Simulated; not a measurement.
**Cost against accuracy in the optics of ZrO2 (Cubic zirconia)**

Aim: to see which settings the spectrum of ZrO2 (Cubic zirconia) depends on, and what each costs. The cell comes from an older database entry, whose edges can differ from later determinations, mostly by under a per cent.

Program: an electronic-structure code. Level of theory: DFT, PBE, plane-wave PAW, default files, scalar-relativistic, independent-particle optical response without local fields. Results are calculated unless marked as measured.

The database entry behind the starting cell differs from later determinations by our own check (about 0.5 % short), so it need not match the best structure at ambient conditions.

## Step 1: Starting point

It takes space group Fm-3m (No. 225, cubic). The conventional cell has a = 5.070 Å, b = 5.070 Å, c = 5.070 Å, α = 90.00°, β = 90.00°, γ = 90.00°. Zr has 8 O at 2.20 Å nearest. Nearest to O lie 4 Zr at 2.20 Å. Farther neighbours and most contacts between anions are not listed.

Coordinates:

```cif
data_structure
_symmetry_space_group_name_H-M 'Fm-3m'
_symmetry_Int_Tables_number 225
_cell_length_a 5.0700
_cell_length_b 5.0700
_cell_length_c 5.0700
_cell_angle_alpha 90.000
_cell_angle_beta 90.000
_cell_angle_gamma 90.000
_cell_volume 130.32
loop_
_atom_site_label
_atom_site_type_symbol
_atom_site_symmetry_multiplicity
_atom_site_Wyckoff_symbol
_atom_site_fract_x
_atom_site_fract_y
_atom_site_fract_z
_atom_site_occupancy
Zr1 Zr 4 a 0.00000 0.00000 0.00000 1
O1 O 8 c 0.25000 0.25000 0.75000 1
```

## Step 2: Spectrum

With the density converged, the vertical transitions are summed over the zone.

Input file input.yaml:

```yaml
crystal:
  lattice:
    - [0.0, 2.535, 2.535]
    - [2.535, 0.0, 2.535]
    - [2.535, 2.535, 0.0]
  atoms:
    - { symbol: Zr, position: [0.0, 0.0, 0.0] }
    - { symbol: O, position: [0.75, 0.75, 0.75] }
    - { symbol: O, position: [0.25, 0.25, 0.25] }
kpoints:
  mp_grid: { grid: [8, 8, 8] }
scf:
  occupations: { method: fixed }
hamiltonian:
  xc: pbe
  pseudopotentials: { kind: paw }
output:
  optics:
    e_range: [0, 22]
    de: 0.05
    sigma: 0.1
    nscf_kmesh: { grid: [12, 12, 12] }
    bands: { spectra_wanted_up_to: 22 }
```

Launch:

```bash
$ dft run input.yaml --threads 4 --pin off --max-ram 8192MiB --backend cpu --events-out ev --progress --plain --runs-dir out
```

Numbers of over 12 decimals in the logs are rounded to 6 here.

The program printed:

```text
[...]
Crystal: 3 atoms, lattice volume = 32.581 Å³
Basis set: ecut = 420 eV, 609 PW (Γ)
Bands: 16, of which v1, the nominal top of the filled ones, is band 12 counted from 1 (11 counted from 0)
[...]
Space group: Fm-3m (ITA 225), of the structure as read, at distance tolerance 3.2e-5 Å
k-points: 29 of 512
[...]
preconditioner: auto → none  [insulator: Δε(μ)=3.425 eV  Ē_g=17.353 eV  n_scr=14 (ndim 8)  ℏωp=30.5 eV  f_vac=0.023  ε∞_Penn≈4.1]
[...]
SCF 1 converged in 8 iterations: F = -5323.801809 eV  dr2 = 8.16e-13
[...]
SCF converged after 8 iterations
Free energy (F): -5323.801809 eV
[...]
Fermi energy:    12.345567 eV
[...]
(head of the table of spectra)
# eps_inf(xx yy zz) = 5.901200 5.901200 5.901200
# eps_inf_bands = all
# eps_inf_summed_bands(xx yy zz) = 5.845053 5.845053 5.845053
# eps_inf_completed(xx yy zz) = 5.901200 5.901200 5.901200
# k_sum = mesh_cells
# eps2_relative_error = 0.0092
# eps_inf_relative_error = 0.0037
# f_sum_n_eff(xx yy zz) = 17.489310 17.489310 17.489310 of n_electrons = 24.000000
# f_sum_n_eff_momentum_only(xx yy zz) = 16.295240 16.295240 16.295240
# n_bands = 34
# n_bands_set_by = photon_energy
# valid_up_to_ev = 33.863273
# evaluated_top_ev = 84.950000
# all_electron_strengths = true
# band_completion = completed
# lanczos_steps = 7
# wanted_up_to_ev = 22.000000
# change_inside_cells = 0.0007 (estimated)
```

Run time: 4.9 s. Hardware: 4 threads of AMD EPYC 9R14 (Zen 4), shared host; peak memory 0.84 GiB.

Numbers from this step:

* electronic dielectric constant ε∞, mean over x, y and z (by symmetry where fewer were run): 5.901
* absorption onset, first axis (α over 10⁴ cm⁻¹, or the direct gap if that lies higher): 3.854 eV
* main peak of Im epsilon, first axis: 8.655 eV
* centre of weight of the strongest loss peak in the window: 13.51 eV
* least direct gap on the mesh: 3.844 eV
* bands summed: 34
* spectra valid up to: 33.86 eV
* program's estimate of the k-sum error in Im epsilon: 0.92 %
* electrons in the f-sum: 17.49

Im ε, any direction against photon energy; read off at these points:

| photon energy (eV) | Im ε, any direction |
| --- | --- |
| 3.0 | 0 |
| 4.0 | 1.37 |
| 5.0 | 3.92 |
| 6.0 | 5.08 |
| 7.0 | 6.89 |
| 8.0 | 12.1 |
| 8.2 | 12.3 |
| 8.6 | 12.1 |
| 9.0 | 7.42 |
| 10.0 | 4.44 |
| 10.6 | 4.50 |
| 11.0 | 3.49 |
| 12.0 | 1.58 |
| 13.0 | 0.403 |
| 14.0 | 0.413 |
| 15.0 | 0.785 |
| 16.0 | 1.00 |
| 17.0 | 0.605 |
| 18.0 | 0.518 |
| 19.0 | 1.99 |
| 20.0 | 2.15 |
| 20.5 | 3.07 |
| 21.0 | 2.54 |
| 22.0 | 1.65 |

The most distinct maxima of the Im ε, any direction lie at 8.65 and 20.50 eV, the highest at 8.65 eV. 

## Step 3: Sum at the mesh points, 11×11×11

Without k·p interpolation the sum runs over the mesh points alone, as most programs do it; it is cheaper and noisier.

input.yaml: that of step 2 with these lines changed.

```diff
@@ -21,3 +21,4 @@
     sigma: 0.1
-    nscf_kmesh: { grid: [12, 12, 12] }
+    nscf_kmesh: { grid: [11, 11, 11] }
+    kdotp_interpolation: "off"
     bands: { spectra_wanted_up_to: 22 }
```

The program printed:

```text
[...]
Crystal: 3 atoms, lattice volume = 32.581 Å³
Basis set: ecut = 420 eV, 609 PW (Γ)
Bands: 16, of which v1, the nominal top of the filled ones, is band 12 counted from 1 (11 counted from 0)
[...]
k-points: 29 of 512
[...]
SCF 1 converged in 8 iterations: F = -5323.801809 eV  dr2 = 8.16e-13
[...]
SCF converged after 8 iterations
Free energy (F): -5323.801809 eV
[...]
Fermi energy:    12.345567 eV
[...]
(head of the table of spectra)
# eps_inf(xx yy zz) = 5.900722 5.900722 5.900722
# eps_inf_bands = all
# eps_inf_summed_bands(xx yy zz) = 5.844574 5.844574 5.844574
# eps_inf_completed(xx yy zz) = 5.900722 5.900722 5.900722
# k_sum = mesh_points (output.optics.kdotp_interpolation: off)
# eps_inf_relative_error = 0.0029
# f_sum_n_eff(xx yy zz) = 17.488103 17.488103 17.488103 of n_electrons = 24.000000
# f_sum_n_eff_momentum_only(xx yy zz) = 16.296203 16.296203 16.296203
# n_bands = 34
# n_bands_set_by = photon_energy
# valid_up_to_ev = 33.898811
# evaluated_top_ev = 84.650000
# all_electron_strengths = true
# band_completion = completed
# lanczos_steps = 7
# wanted_up_to_ev = 22.000000
```

The job ended after 2.9 s (4 threads; peak memory 0.41 GiB; 9.6 s of CPU time).

Numbers from this step:

```
centre of weight of the strongest loss peak in the window : 13.57 eV
least direct gap on the mesh                              : 3.928 eV
spectra valid up to                                       : 33.90 eV
```

The sum runs over mesh points 0.20 Å⁻¹ apart with no interpolation, so peaks are partly noise of the mesh and static values carry its error.

The Im ε has structure finer than the step of the table below, so its rows give means over 1 eV, whole bins alone (the curve runs from 0 to 22 eV). Peaks (eV: height): base run 8.7: 12.5, 20.5: 3.07; sum at the mesh points, 11×11×11 4.3: 5.01, 6.0: 5.99, 6.3: 10.1, 6.8: 7.02, 8.2: 14.9, 8.7: 12.3, 20.9: 4.83.

The runs together. Table of Im ε by photon energy; means over each step:

| photon energy (eV) | base run | sum at the mesh points, 11×11×11 |
| --- | --- | --- |
| 3 | 0 | 0 |
| 4 | 1.61 | 1.65 |
| 5 | 4.11 | 4.04 |
| 6 | 5.18 | 5.32 |
| 7 | 7.47 | 7.36 |
| 8 | 11.4 | 11.4 |
| 9 | 8.22 | 8.31 |
| 10 | 4.23 | 4.16 |
| 11 | 3.43 | 3.49 |
| 12 | 1.60 | 1.60 |
| 13 | 0.500 | 0.484 |
| 14 | 0.448 | 0.439 |
| 15 | 0.828 | 0.809 |
| 16 | 1.15 | 1.15 |
| 17 | 0.687 | 0.697 |
| 18 | 0.608 | 0.605 |
| 19 | 1.75 | 1.73 |
| 20 | 2.35 | 2.40 |
| 21 | 2.55 | 2.49 |

ε∞ stays at 5.90, the least direct gap goes from 3.84 to 3.93 eV and the centre of weight of the strongest loss peak goes from 13.5 to 13.6 eV, in 59 % of the base run's time.

## Step 4: Norm-conserving files

Norm-conserving potentials need a higher cutoff and treat the core region otherwise than PAW, so they check the potentials.

This step: DFT, PBE, plane waves, norm-conserving files, scalar-relativistic, independent-particle optical response without local fields.

input.yaml, the sections that differ from step 3:

```yaml
hamiltonian:
  xc: pbe
  pseudopotentials: { kind: nc }
output:
  optics:
    e_range: [0, 22]
    de: 0.05
    sigma: 0.1
    nscf_kmesh: { grid: [12, 12, 12] }
    bands: { spectra_wanted_up_to: 22 }
# crystal, kpoints, scf: as in step 3
```

The program printed:

```text
[...]
Crystal: 3 atoms, lattice volume = 32.581 Å³
Basis set: ecut = 1240 eV, 3215 PW (Γ)
Bands: 16, of which v1, the nominal top of the filled ones, is band 12 counted from 1 (11 counted from 0)
[...]
k-points: 29 of 512
[...]
SCF 1 converged in 8 iterations: F = -2310.733264 eV  dr2 = 3.06e-8
[...]
SCF converged after 8 iterations
Free energy (F): -2310.733264 eV
[...]
Fermi energy:    12.401889 eV
[...]
(head of the table of spectra)
# eps_inf(xx yy zz) = 5.893100 5.893100 5.893100
# eps_inf_bands = all
# eps_inf_summed_bands(xx yy zz) = 5.838288 5.838288 5.838288
# eps_inf_completed(xx yy zz) = 5.893100 5.893100 5.893100
# k_sum = mesh_cells
# eps2_relative_error = 0.0096
# eps_inf_relative_error = 0.0037
# f_sum_n_eff(xx yy zz) = 17.599843 17.599843 17.599843 of n_electrons = 24.000000
# f_sum_n_eff_momentum_only(xx yy zz) = 19.616902 19.616902 19.616902
# n_bands = 34
# n_bands_set_by = photon_energy
# valid_up_to_ev = 33.888096
# evaluated_top_ev = 84.950000
# band_completion = completed
# lanczos_steps = 13
# wanted_up_to_ev = 22.000000
# change_inside_cells = 0.0007 (estimated)
```

Wall time 9 s (4 threads); peak memory 0.93 GiB.

Read-outs, printed or worked out from the files:

- electronic dielectric constant ε∞, mean over x, y and z (by symmetry where fewer were run): 5.893
- absorption onset, first axis (α over 10⁴ cm⁻¹, or the direct gap if that lies higher): 3.855 eV
- main peak of Im epsilon, first axis: 8.654 eV
- centre of weight of the strongest loss peak in the window: 13.51 eV
- least direct gap on the mesh: 3.845 eV
- spectra valid up to: 33.89 eV
- program's estimate of the k-sum error in Im epsilon: 0.96 %
- electrons in the f-sum: 17.60

The runs together. The Im ε by photon energy; read off at these points:

| photon energy (eV) | base run | norm-conserving files |
| --- | --- | --- |
| 3.50 | 0 | 0 |
| 4.00 | 1.37 | 1.36 |
| 4.50 | 3.57 | 3.55 |
| 5.00 | 3.92 | 3.91 |
| 5.50 | 5.03 | 5.00 |
| 6.00 | 5.08 | 4.97 |
| 6.50 | 5.82 | 5.79 |
| 7.00 | 6.89 | 6.88 |
| 7.50 | 10.3 | 10.2 |
| 8.00 | 12.1 | 12.1 |
| 8.20 | 12.3 | 12.3 |
| 8.50 | 10.9 | 11.0 |
| 8.65 | 12.5 | 12.5 |
| 9.00 | 7.42 | 7.45 |
| 9.50 | 4.89 | 4.90 |
| 10.00 | 4.44 | 4.45 |
| 10.50 | 4.01 | 4.01 |
| 10.60 | 4.50 | 4.51 |
| 11.00 | 3.49 | 3.50 |
| 11.50 | 2.19 | 2.20 |
| 12.00 | 1.58 | 1.58 |
| 12.50 | 1.04 | 1.05 |
| 13.00 | 0.403 | 0.403 |
| 13.50 | 0.300 | 0.301 |
| 14.00 | 0.413 | 0.412 |
| 14.50 | 0.809 | 0.801 |
| 15.00 | 0.785 | 0.780 |
| 15.50 | 0.997 | 0.988 |
| 16.00 | 1.00 | 0.994 |
| 16.50 | 1.15 | 1.15 |
| 17.00 | 0.605 | 0.602 |
| 17.50 | 0.501 | 0.498 |
| 18.00 | 0.518 | 0.517 |
| 18.50 | 0.964 | 0.983 |
| 19.00 | 1.99 | 2.00 |
| 19.50 | 1.86 | 1.86 |
| 20.00 | 2.15 | 2.20 |
| 20.50 | 3.07 | 3.06 |
| 21.00 | 2.54 | 2.52 |
| 21.50 | 2.14 | 2.13 |
| 22.00 | 1.65 | 1.65 |

ε∞ hardly moves (5.901 to 5.893), the least direct gap hardly moves (3.844 to 3.845 eV), the onset stays at 3.85 eV and the main peak hardly moves (8.655 to 8.654 eV), at 1.9 times the base run's time.

## Step 5: The ladder

Times are for 4 threads of AMD EPYC 9R14 (Zen 4), shared host. The series side by side:

| no. | run | least direct gap on the mesh (eV) | centre of weight of the strongest loss peak in the window (eV) | electronic dielectric constant ε∞, mean over x, y and z (by symmetry where fewer were run) | time | memory (GiB) |
| --- | --- | --- | --- | --- | --- | --- |
| 1 | spectrum | 3.844 | 13.51 | 5.901 | 4.9 s | 0.84 |
| 2 | sum at the mesh points, 11×11×11 (k not converged) | 3.928 | 13.57 | 5.901 | 2.9 s | 0.41 |
| 3 | norm-conserving files | 3.845 | 13.51 | 5.893 | 9 s | 0.93 |

## Step 6: Results

```yaml
electronic_dielectric_constant_eps_infinity_mean_over_x_y_and_z_by_symmetry_where_fewer_were_run_independent_particles: 5.90
absorption_onset_first_axis_alpha_over_1e4_cm_minus1_or_the_direct_gap_if_that_lies_higher: 3.85 eV
main_peak_of_im_epsilon_first_axis: 8.66 eV
centre_of_weight_of_the_strongest_loss_peak_in_the_window_first_axis: 13.5 eV
```

ε∞ changes by under 1 % in “norm-conserving files” and “sum at the mesh points, 11×11×11”. Absorption passes 10⁴ cm⁻¹ from the direct gap on, 3.84 eV, in the ultraviolet, so the visible is passed. Across the runs of step 5 the least direct gap on the mesh runs from 3.84 eV (spectrum) to 3.93 eV (sum at the mesh points, 11×11×11 (k not converged)), while the wall time spans a factor of 3.2. Excitons and phonon-assisted transitions are missing, and so are local fields; PBE gaps are as a rule too small, which pulls the onset down and ε∞ up. In the base run ε includes the program's bounded estimate of what the bands above those summed add.

[Logs are printed without paths, hosts, clocks, repeated set-up lines and the standing remarks that a program may print on its own settings, such as how far it seeks lower states.]

[Hosts, paths, dates, database ids (printed as entryN), source tags and the programs' standing remarks are cut or masked in the printed files.]
